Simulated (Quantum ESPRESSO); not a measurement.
# KFeF3: energy over the lowest, ferro + against volume, fitted and tested on a withheld row

System: KFeF3, 1 K, 1 Fe and 3 F in the cell, space group Pm-3m. From the study “How volume moves the moments of KFeF3”.

Method: PBEsol with U = 4.5 eV on Fe d; plane waves with GBRV 1.5 PBEsol potentials (Quantum ESPRESSO 7.5). Settings shared by all rows: cutoff 544.23 eV, fermi-dirac occupations, smearing width 0.05 eV.

The table, with one value held back:

```csv
volume (factor),"energy over the lowest, ferro + (meV an atom)"
0.8,175.4
0.86,70.8
0.92,17.3
0.96,2.3
1,0.0
1.05,10.7
1.1,33.2
1.16,?
```

What energy over the lowest, ferro + should the row at volume = 1.16 factor hold? Fit a suitable law to the other rows.

**Law.** Energy against volume follows the Birch–Murnaghan form, which is a polynomial in the Eulerian strain: third order, a cubic in t = (V/1)^(−2/3) − 1. In symbols, E = c0 + c1 t + c2 t² + c3 t³, with energy over the lowest, ferro + in meV an atom.

**Fit.** Least squares on 7 rows gives c0 = -0.061362, c1 = -111.017, c2 = 7123.47 and c3 = 2425.39.

```csv
volume (factor),t,computed,fit,computed − fit
0.8,0.1604,175.4,175.41,-0.01
0.86,0.10578,70.8,70.77,0.03
0.92,0.057162,17.3,17.32,-0.02
0.96,0.027588,2.3,2.35,-0.05
1,0,0.0,-0.06,0.06
1.05,-0.032003,10.7,10.71,-0.01
1.1,-0.061564,33.2,33.21,-0.01
```

The slope vanishes at t = 0.007762, so the minimum lies at V = 1 × (1 + t)^(−3/2) = 0.9885. That is the minimum of this magnetic state alone.

**Prediction.** At volume = 1.16 factor, t = -0.094209, so the law predicts 71.59 meV an atom. The computed value is 71.5 meV an atom, 0.09 below the prediction. The row lies beyond the fitted rows, so this is an extrapolation. The miss is 2.8 times the rms residual of the fit, 0.03.

Wall times in the study that this comes from, which may hold more runs than are used here (Quantum ESPRESSO's pw.x, SCF, KFeF3, cutoff 544.2 eV), all on 4 MPI ranks of Intel Xeon 6975P-C (Granite Rapids), shared host:

| level | atoms | k-mesh | runs | wall time |
| --- | --- | --- | --- | --- |
| PBEsol+U, spin-polarised | 5 | 6×6×6 | 8 | 16 to 27 s each |
| PBEsol+U, spin-polarised | 10 | 3×6×6 | 8 | 71 to 92 s each |
| PBEsol+U | 5 | 6×6×6 | 8 | 9.1 to 13 s each |

[Logs and program files are shortened in this print: banners, set-up blocks, solver, clock and traceback lines can be left out without a mark of their own.]

[Logs are printed without paths, hosts, clocks, repeated set-up lines and the standing remarks that a program may print on its own settings, such as how far it seeks lower states.]

[Hosts, paths, dates, database ids (printed as entryN), source tags and the programs' standing remarks are cut or masked in the printed files.]

[Where a cell is said to come from a database of computed structures, the database is the Materials Project.]
